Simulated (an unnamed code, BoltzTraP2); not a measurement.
**Carriers in CdS (Hawleyite)**

How do electrons and holes move in CdS (Hawleyite)? Find the band edges, their curvature and the transport coefficients against doping.

Program: the unnamed code. Level of theory: DFT LDA, scalar-relativistic, plane waves, PAW; PAW set soft_1. Results are calculated unless marked as measured.

## Step 1: The starting structure

Symmetry: F-43m, No. 216, cubic system. The conventional cell has a = 5.833 Å, b = 5.833 Å, c = 5.833 Å, α = 90.00°, β = 90.00°, γ = 90.00°. Cd has 4 S at 2.53 Å nearest. Nearest to S lie 4 Cd at 2.53 Å. Farther neighbours and most contacts between anions are not listed.

## Step 2: A first look on a coarse mesh

A coarse mesh with broad smearing shows cheaply whether there is a gap and how far the cell is from rest. The later settings follow from it.

input.yaml

```yaml
crystal:
  lattice:
    - [0.0, 2.9165, 2.9165]
    - [2.9165, 0.0, 2.9165]
    - [2.9165, 2.9165, 0.0]
  atoms:
    - { symbol: Cd, position: [0.0, 0.0, 0.0] }
    - { symbol: S, position: [0.75, 0.75, 0.75] }
kpoints:
  mp_grid: { grid: [6, 6, 6] }
hamiltonian:
  xc: lda
  pseudopotentials: { kind: paw, paw: { folder: soft_1 }, xc_functional: pbe }
scf:
  occupations: { method: gaussian, width: 0.05 }
output:
  forces: true
  stress: true
  eigenvalues: true
```

On the command line:

```console
dft run input.yaml --threads 4 --pin off --max-ram 9216MiB --backend cpu --events-out ev --progress --plain --runs-dir out
```

Numbers of over 12 decimals in the logs are rounded to 6 here.

What it wrote:

```text
Engine: dft, aarch64-unknown-linux-gnu
Pseudopotentials: kind: paw
Pseudopotential: Cd, paw, valence charge 20, recommended cutoff 420 eV (normal), soft_1/Cd.paw
Pseudopotential: S, paw, valence charge 6, recommended cutoff 420 eV (normal), soft_1/S.paw
Functional definition: SPW92
  exchange = slater_x
  correlation = pw_c
Crystal: 2 atoms, lattice volume = 49.615 Å³
Basis set: ecut = 420 eV, 941 PW (Γ)
Bands: 17, of which v1, the nominal top of the filled ones, is band 13 counted from 1 (12 counted from 0)
Symmetry: 24 space group operations
Space group: F-43m (ITA 216), of the structure as read, at distance tolerance 3.7e-5 Å
k-points: 16 of 216 (time reversal used)
Non-local potential: Cd, projectors of the file, l = 0: 3, l = 1: 2, l = 2: 2, l = 3: 1
Non-local potential: S, projectors of the file, l = 0: 2, l = 1: 2, l = 2: 1
PAW form: soft (Blöchl's): semilocal exchange-correlation on the pseudo side does not see the compensation charge
PAW frozen core: Cd, regenerated for the run's functional, and the local potential with it (the file was generated under x = pbe(κ = 0.804, μ = 0.219515), c = pbe(β = 0.066725))
PAW frozen core: S, regenerated for the run's functional, and the local potential with it (the file was generated under x = pbe(κ = 0.804, μ = 0.219515), c = pbe(β = 0.066725))
PAW one-centre angular grid: Cd, 590 points (default); XC on 64 Gauss nodes
PAW one-centre angular grid: S, 110 points (default); XC on 64 Gauss nodes
Initial density: superposition of atomic densities (chi_scale 0.1, normalization cell, long waves kept (reshape's long-wave potential 0.00 eV rms))
Initial wavefunctions: pseudopotential atomic-orbital guess
Functional: x = slater, c = lda
SCF iter   1: F=—  HF=-8988.747173 eV  |F-HF|=—  |Δ(HF+E_count)|=         —  Δρ=2.31e-2  dr2=2.19e-1  ethr=3.10e-3  ⟨swp⟩=5.9  Hψ=1497  notcnv=0
preconditioner: auto → none  [insulator: Δε(μ)=1.090 eV  Ē_g=12.407 eV  σ=0.050 eV  W_gap=1.00  n_scr=14 (ndim 8)  ℏωp=22.4 eV  f_vac=0.063  D(μ)=0.00/eV (n_scr^D=0)  ε∞_Penn≈4.2]
SCF iter   2: F=—  HF=-8988.688209 eV  |F-HF|=—  |Δ(HF+E_count)|=   5.90e-2  Δρ=1.03e-2  dr2=2.66e-2  ethr=8.41e-4  ⟨swp⟩=2.6  Hψ=596  notcnv=0
SCF iter   3: F=—  HF=-8988.684242 eV  |F-HF|=—  |Δ(HF+E_count)|=   3.97e-3  Δρ=3.92e-3  dr2=3.86e-3  ethr=1.02e-4  ⟨swp⟩=2.8  Hψ=498  notcnv=0
SCF iter   4: F=—  HF=-8988.683859 eV  |F-HF|=—  |Δ(HF+E_count)|=   3.82e-4  Δρ=6.10e-4  dr2=2.04e-4  ethr=1.49e-5  ⟨swp⟩=2.8  Hψ=474  notcnv=0
SCF iter   5: F=—  HF=-8988.683788 eV  |F-HF|=—  |Δ(HF+E_count)|=   7.12e-5  Δρ=1.74e-4  dr2=7.42e-6  ethr=7.83e-7  ⟨swp⟩=2.1  Hψ=410  notcnv=0
SCF iter   6: F=—  HF=-8988.683792 eV  |F-HF|=—  |Δ(HF+E_count)|=   4.01e-6  Δρ=2.32e-5  dr2=1.10e-7  ethr=2.85e-8  ⟨swp⟩=2.6  Hψ=500  notcnv=0
SCF iter   7: F=-8988.683792 eV  HF=-8988.683792 eV  |F-HF|=1.36e-10  |Δ(HF+E_count)|=   3.41e-8  Δρ=2.63e-6  dr2=1.64e-9  ethr=3.85e-10  ⟨swp⟩=5.9  Hψ=1186  notcnv=0
SCF 1 converged in 7 iterations: F = -8988.683792 eV  dr2 = 1.64e-9
  greatest PAW one-centre occupation: 1.001 electrons in one spin orbital (limit 2), on the Cd atom at site 0 (counted from 0), in its partial waves of l = 0
SCF converged after 7 iterations
Free energy (F): -8988.683792 eV
Harris-Foulkes:  -8988.683792 eV  (|F-HF|=1.36e-10)
Internal energy: -8988.683792 eV  (E = F + TS)
E sigma→0 (E₀):  -8988.683792 eV
Fermi energy:    7.061566 eV
--- Per-component energies (eV) ---
  E_band       = -513.728148
  E_kinetic    = 546.495443
  E_local      = -4044.858292  (includes V_loc(G=0)·N_el)
  E_nonlocal   = 162.692187
  E_hartree    = 1834.433154
  E_xc         = -243.655420
  E_vxc        = -278.788541  (∫ρ·V_xc dr)
  E_paw        = -4539.729616  (= ΣΔE_a)
  E_vpaw       = -568.135984  (= ΣTr[D̂ρ^β])
  E_aug_tail   = 0.000285  (compensation charges beyond the density's cutoff)
  E_ewald      = -2704.981299
  E_core_change = 0.919767  (= ΣΔE_core)
  E_smearing   = -0.000000  (= −TS)
  E_closure    = 0.000000  (closes the sum)
  Σ components = -8988.683792   (vs F -8988.683792, Δ=0.00e0)
--- Forces (eV/Å), atoms counted from 1 ---
  atom   1  Cd    -0.00000000    -0.00000000     0.00000000
  atom   2  S      0.00000000    -0.00000000    -0.00000000
  max |Σ_I F_I| component: 5.55e-17 eV/Å
--- Stress (GPa, compression-positive) ---
       -2.438533      -0.000000      -0.000000
        0.000000      -2.438533       0.000000
       -0.000000       0.000000      -2.438533
  P = ⅓ Tr σ = -2.4385 GPa (-24.385 kbar)
--- Band table (eV; the first three rows and the last of 16) ---
  k-point 0: bands = [... 9 lower, -0.6451, 6.6289, 6.6289, 6.6289, 7.4911, 12.9636, 12.9636, 12.9636]
  k-point 1: bands = [... 9 lower, -0.6461, 5.0428, 6.4185, 6.4185, 8.7111, 12.6001, 13.2830, 13.2830]
  k-point 2: bands = [... 9 lower, -0.6287, 3.1292, 6.0372, 6.0372, 9.3577, 13.1086, 13.5198, 13.5198]
  k-point 15: bands = [... 9 lower, -0.0514, 2.6054, 4.3930, 4.4651, 11.1363, 11.5514, 14.5815, 14.7506]
```

The job ended after 0.93 s (4 threads of Arm Neoverse V2, shared host; peak memory 0.28 GiB; 1.7 s of CPU time).

This step gave:

```yaml
free_energy: -8988.6838 eV
pressure: -2.439 GPa
energy_per_atom: -4494.3419 eV
volume_per_atom: 24.81 Å³/atom
vbm_k: 0, 0, 0
cbm_k: 0, 0, 0
gap_on_the_ground_state_mesh: 0.8622 eV
direct_gap_on_the_ground_state_mesh: 0.8622 eV
```

The cell starts stretched (-2.4 GPa), and the mesh shows a gap of 0.86 eV.

## Step 3: The cell as tabulated

The cell keeps its given size, so that the results do not carry the functional's error in volume. Symmetry or small forces leave the ions in place.

input.yaml, the sections that differ from step 2:

```yaml
kpoints:
  mp_grid: { grid: [8, 8, 8] }
scf:
  occupations: { method: gaussian, width: 0.02 }
output:
  forces: true
  stress: true
  eigenvalues: true
  populations: true
# crystal, hamiltonian: as in step 2
```

What it wrote:

```text
[...]
Crystal: 2 atoms, lattice volume = 49.615 Å³
Basis set: ecut = 420 eV, 941 PW (Γ)
Bands: 17, of which v1, the nominal top of the filled ones, is band 13 counted from 1 (12 counted from 0)
Symmetry: 24 space group operations
[...]
k-points: 29 of 512 (time reversal used)
[...]
SCF iter   1: F=—  HF=-8988.749621 eV  |F-HF|=—  |Δ(HF+E_count)|=         —  Δρ=2.31e-2  dr2=2.17e-1  ethr=3.10e-3  ⟨swp⟩=5.8  Hψ=2742  notcnv=0
[...]
SCF iter   7: F=-8988.686626 eV  HF=-8988.686626 eV  |F-HF|=1.55e-10  |Δ(HF+E_count)|=   2.70e-8  Δρ=2.43e-6  dr2=1.34e-9  ethr=3.85e-10  ⟨swp⟩=5.2  Hψ=1863  notcnv=0
SCF 1 converged in 7 iterations: F = -8988.686626 eV  dr2 = 1.34e-9
[...]
SCF converged after 7 iterations
Free energy (F): -8988.686626 eV
[...]
Internal energy: -8988.686626 eV  (E = F + TS)
E sigma→0 (E₀):  -8988.686626 eV
Fermi energy:    7.058416 eV
[...]
--- Stress (GPa, compression-positive) ---
       -2.446246       0.000000      -0.000000
        0.000000      -2.446246       0.000000
       -0.000000       0.000000      -2.446246
  P = ⅓ Tr σ = -2.4462 GPa (-24.462 kbar)
--- Band table (eV; the first three rows and the last of 29) ---
  k-point 0: bands = [... 9 lower, -0.6449, 6.6261, 6.6261, 6.6261, 7.4902, 12.9629, 12.9629, 12.9629]
  k-point 1: bands = [... 9 lower, -0.6462, 5.5327, 6.5009, 6.5009, 8.3861, 12.6860, 13.1630, 13.1630]
  k-point 2: bands = [... 9 lower, -0.6411, 4.0491, 6.2198, 6.2198, 9.1697, 12.6781, 13.4739, 13.4739]
  k-point 28: bands = [... 9 lower, -0.0062, 2.6174, 4.2940, 4.3848, 11.8596, 11.8844, 13.6178, 14.4160]
--- Löwdin populations: 2 sites ---
  site symbol       q [e]
     0     Cd     18.7608
     1      S      7.0293
  spilling = 0.008075 (of n_electrons = 26.000000)
```

The job ended after 0.75 s (4 threads; peak memory 0.31 GiB).

This step gave:

```
free energy                         : -8988.6866 eV
pressure                            : -2.446 GPa
energy per atom                     : -4494.3433 eV
gap on the ground-state mesh        : 0.8641 eV
direct gap on the ground-state mesh : 0.8641 eV
```

For the gap on the ground-state mesh, step 2 gave 0.862 eV; this run, with k-mesh 8×8×8 and smearing width 0.02 eV, gives 0.864 eV.

## Step 4: Bands over the whole zone

Transport needs the bands over the whole zone. They are solved at fixed density on 20×20×20 points, with empty bands.

input.yaml, the sections that differ from step 3:

```yaml
kpoints:
  mp_grid: { grid: [8, 8, 8] }
  band_path:
    path:
      - [[0.0, 0.0, 0.0], [-0.5, -0.5, 0.0], [-0.375, -0.375, 0.25]]
      - [[-0.375, 0.0, 0.375], [0.0, 0.0, 0.0], [0.0, 0.0, 0.5], [-0.5, -0.25, 0.25], [-0.5, -0.5, 0.0]]
    npoints: 8
scf:
  occupations: { method: gaussian, width: 0.01 }
  n_extra_bands: 8
output:
  eigenvalues: true
  boltztrap: { nscf_kmesh: [20, 20, 20] }
checkpoint:
  read: start.run
  write: ck
  compress: false
  write_wavefunctions: false
  write_every: 100000
# crystal, hamiltonian: as in step 3
```

What it wrote:

```text
[...]
Crystal: 2 atoms, lattice volume = 49.615 Å³
Basis set: ecut = 420 eV, 941 PW (Γ)
Bands: 21, of which v1, the nominal top of the filled ones, is band 13 counted from 1 (12 counted from 0)
Symmetry: 24 space group operations
[...]
k-points: 29 of 512 (time reversal used)
[...]
Stability of the state it starts from, as read at its close in the unpolarized treatment: not read negative (Ritz values of 1 − χ₀K, real part plus size of imaginary part, from 0.99 to 1.1, by its mixing steps under the symmetry group of the SCF that read it)
[...]
iter 1 solved again at ethr=1.48e-7 eV; its pass at ethr=3.10e-3 eV (dr2=3.84e-5 eV) is discarded
SCF iter   1: F=—  HF=-8988.686625 eV  |F-HF|=—  |Δ(HF+E_count)|=         —  Δρ=2.34e-6  dr2=1.94e-9  ethr=1.48e-7  ⟨swp⟩=3.7  Hψ=5142  notcnv=0
eigensolver tolerance schedule: the retry pair's looser diagonalisation over-reported the residual by 19840.42 of it (diagonalisation noise at 17.63 of the residual, at the tolerance the schedule requests for it); recorded, not acted on — ethr = c·dr2/N_el stays at c = 1.0e-1
[...]
SCF iter   2: F=-8988.686626 eV  HF=-8988.686626 eV  |F-HF|=1.42e-9  |Δ(HF+E_count)|=   1.56e-8  Δρ=2.25e-6  dr2=2.17e-9  ethr=7.45e-12  ⟨swp⟩=5.0  Hψ=2016  notcnv=0
SCF 1 converged in 2 iterations: F = -8988.686626 eV  dr2 = 2.17e-9
[...]
NSCF: frozen V_eff on 50 k-points
[...]
SCF converged after 2 iterations
Free energy (F): -8988.686626 eV
[...]
Internal energy: -8988.686626 eV  (E = F + TS)
E sigma→0 (E₀):  -8988.686626 eV
Fermi energy:    7.058219 eV
[...]
--- Band table (eV; the first three rows and the last of 29) ---
  k-point 0: bands = [... 9 lower, -0.6449, 6.6261, 6.6261, 6.6261, 7.4902, 12.9629, 12.9629, 12.9629, ... 4 higher]
  k-point 1: bands = [... 9 lower, -0.6461, 5.5327, 6.5009, 6.5009, 8.3861, 12.6860, 13.1630, 13.1630, ... 4 higher]
  k-point 2: bands = [... 9 lower, -0.6410, 4.0491, 6.2198, 6.2198, 9.1697, 12.6781, 13.4739, 13.4739, ... 4 higher]
  k-point 28: bands = [... 9 lower, -0.0061, 2.6174, 4.2940, 4.3848, 11.8596, 11.8844, 13.6178, 14.4160, ... 4 higher]
```

Elapsed: 4.3 s, on 4 threads; peak memory 0.37 GiB.

The electronic bands at the labelled points (eV, zero at the Fermi level of the run; v1 is the highest filled band, c1 the lowest empty one):

```
    point     v3     v2     v1    c1    c2
        Γ  -0.43  -0.43  -0.43  0.43  5.91
  halfway  -2.83  -1.48  -1.48  2.95  4.17
        X  -4.49  -2.35  -2.35  2.88  3.72
  halfway  -4.48  -2.63  -2.26  3.18  4.03
        U  -4.47  -3.03  -1.99  3.58  4.83
jump to K  -4.47  -3.03  -1.99  3.58  4.83
  halfway  -3.28  -1.84  -0.87  2.96  5.45
        Γ  -0.43  -0.43  -0.43  0.43  5.91
  halfway  -3.01  -0.84  -0.84  2.11  5.62
        L  -4.95  -1.20  -1.20  2.33  6.39
  halfway  -4.66  -2.42  -1.68  3.74  5.17
        W  -4.44  -2.76  -2.67  4.80  4.83
  halfway  -4.47  -2.57  -2.52  3.60  4.21
        X  -4.49  -2.35  -2.35  2.88  3.72
```

The electronic bands as a text plot (rows in eV, shown from -4.9 to 3.7 only):

```
    3.5 |            +   ++   ++                             +
    3.2 |       +++    ++                            +        ++
    2.8 |     ++   ++++         +                   +           +
    2.5 |    +                   ++            +++++
    2.1 |                                   +++
    1.7 |  ++                      ++      +
    1.4 |                                ++
    1.0 | +                          +
    0.7 |                               +
    0.3 |+                            ++
   -0.1 |
   -0.4 |**                        ********
   -0.8 | ***                   ******  *  **
   -1.2 |    *                ** **          ********
   -1.5 |  ** **            **           **         ***
   -1.9 |       **        **    *  **                * *
   -2.2 |    *    ********    **           *            *      **
   -2.6 |             ***        **                   ** ******
   -3.0 |     **         *****              *           **
   -3.3 |       **              *
   -3.7 |                     **             **
   -4.0 |         *
   -4.4 |          ***********                 *       **********
   -4.8 |                                       *******
         Γ           X  U|K            Γ         L        W     X
```

On this path the gap is direct, 0.86 eV, with the valence top at Γ and the conduction bottom at Γ.

## Step 5: Effective masses

The curvature is taken from levels at small steps around each extremum, in 13 directions and at two step lengths.

input.yaml, the sections that differ from step 4:

```yaml
kpoints:
  mp_grid: { grid: [8, 8, 8] }
output:
  eigenvalues: true
  eigenstates:
    kpoints:
      - [0.0, 0.0, 0.0]
      - [0.0, 0.003713403, 0.003713403]
      - [0.003713403, 0.0, 0.003713403]
      - [0.003713403, 0.003713403, 0.0]
      - [0.002625773, 0.002625773, 0.005251545]
      - [-0.002625773, 0.002625773, 0.0]
      - [0.002625773, 0.005251545, 0.002625773]
      - [-0.002625773, 0.0, 0.002625773]
      [... 98 more points cut here ...]
# crystal, hamiltonian, scf, checkpoint: as in step 4
```

What it wrote:

```text
[...]
Crystal: 2 atoms, lattice volume = 49.615 Å³
Basis set: ecut = 420 eV, 941 PW (Γ)
Bands: 21, of which v1, the nominal top of the filled ones, is band 13 counted from 1 (12 counted from 0)
Symmetry: 24 space group operations
[...]
k-points: 29 of 512 (time reversal used)
[...]
SCF iter   2: F=-8988.686626 eV  HF=-8988.686626 eV  |F-HF|=1.42e-9  |Δ(HF+E_count)|=   1.56e-8  Δρ=2.25e-6  dr2=2.17e-9  ethr=7.45e-12  ⟨swp⟩=5.0  Hψ=2016  notcnv=0
SCF 1 converged in 2 iterations: F = -8988.686626 eV  dr2 = 2.17e-9
[...]
SCF converged after 2 iterations
Free energy (F): -8988.686626 eV
[...]
Internal energy: -8988.686626 eV  (E = F + TS)
E sigma→0 (E₀):  -8988.686626 eV
Fermi energy:    7.058219 eV
[...]
--- Band table (eV; the first three rows and the last of 29) ---
  k-point 0: bands = [... 9 lower, -0.6449, 6.6261, 6.6261, 6.6261, 7.4902, 12.9629, 12.9629, 12.9629, ... 4 higher]
  k-point 1: bands = [... 9 lower, -0.6461, 5.5327, 6.5009, 6.5009, 8.3861, 12.6860, 13.1630, 13.1630, ... 4 higher]
  k-point 2: bands = [... 9 lower, -0.6410, 4.0491, 6.2198, 6.2198, 9.1697, 12.6781, 13.4739, 13.4739, ... 4 higher]
  k-point 28: bands = [... 9 lower, -0.0061, 2.6174, 4.2940, 4.3848, 11.8596, 11.8844, 13.6178, 14.4160, ... 4 higher]
```

It took 2 s on 4 threads; peak memory 0.31 GiB; 7.4 s of CPU time.

Numbers from this step:

- gap: 0.8641 eV
- least direct gap at the extrema: 0.8641 eV

Principal masses from central differences at 0.008 and 0.03 1/Å; none where several bands meet, where no mass tensor could be fitted or where the gap at the point is too small for a parabola. Band extrema:

```csv
band,point,k1,k2,k3,valleys in the zone,degeneracy,E - E_VBM (eV),direct gap there (eV),m1 (m_e),m2 (m_e),m3 (m_e),DOS mass of one valley (m_e),conductivity mass (m_e),non-parabolicity (1/eV)
conduction,Γ,0,0,0,1,1,0.8641,0.8641,0.098,0.098,0.098,0.098,0.098,1.1
valence,Γ,0,0,0,1,3,0,0.8641,-,-,-,-,-,-
```

Cartesian directions of the cell. Directional masses, by row:

```
      band  point  branch from the edge  offset from the edge (eV)  m along 100 (m_e)  m along 010 (m_e)  m along 001 (m_e)  m along 110 (m_e)  m along 101 (m_e)  m along 011 (m_e)  m along 111 (m_e)
conduction      Γ                     1                          0             0.0979             0.0979             0.0979              0.098              0.098              0.098              0.098
   valence      Γ                     1                          0              0.747              0.747              0.747               3.25               3.25               3.25               1.54
   valence      Γ                     2                          0              0.747              0.747              0.747              0.746              0.746              0.746               1.54
   valence      Γ                     3                          0              0.103              0.103              0.103             0.0929             0.0929             0.0929               0.09
```

The band alignment (eV, zero at the valence-band maximum):

```
              energy (eV)
conduction Γ         0.86
   valence Γ         0.00
   valence Γ         0.00
   valence Γ         0.00
```

The refined gap is 0.864 eV, within a few meV of the value on the ground-state mesh. The valence top is threefold here, which spin–orbit coupling would split.

(Part 1 of 3 ends here.)

[Launcher and loader lines and one remark on files are left out of these logs.]

[Logs are printed without paths, hosts, clocks, repeated set-up lines and the standing remarks that a program may print on its own settings, such as how far it seeks lower states.]

[Hosts, paths, dates, database ids (printed as entryN), source tags and the programs' standing remarks are cut or masked in the printed files.]
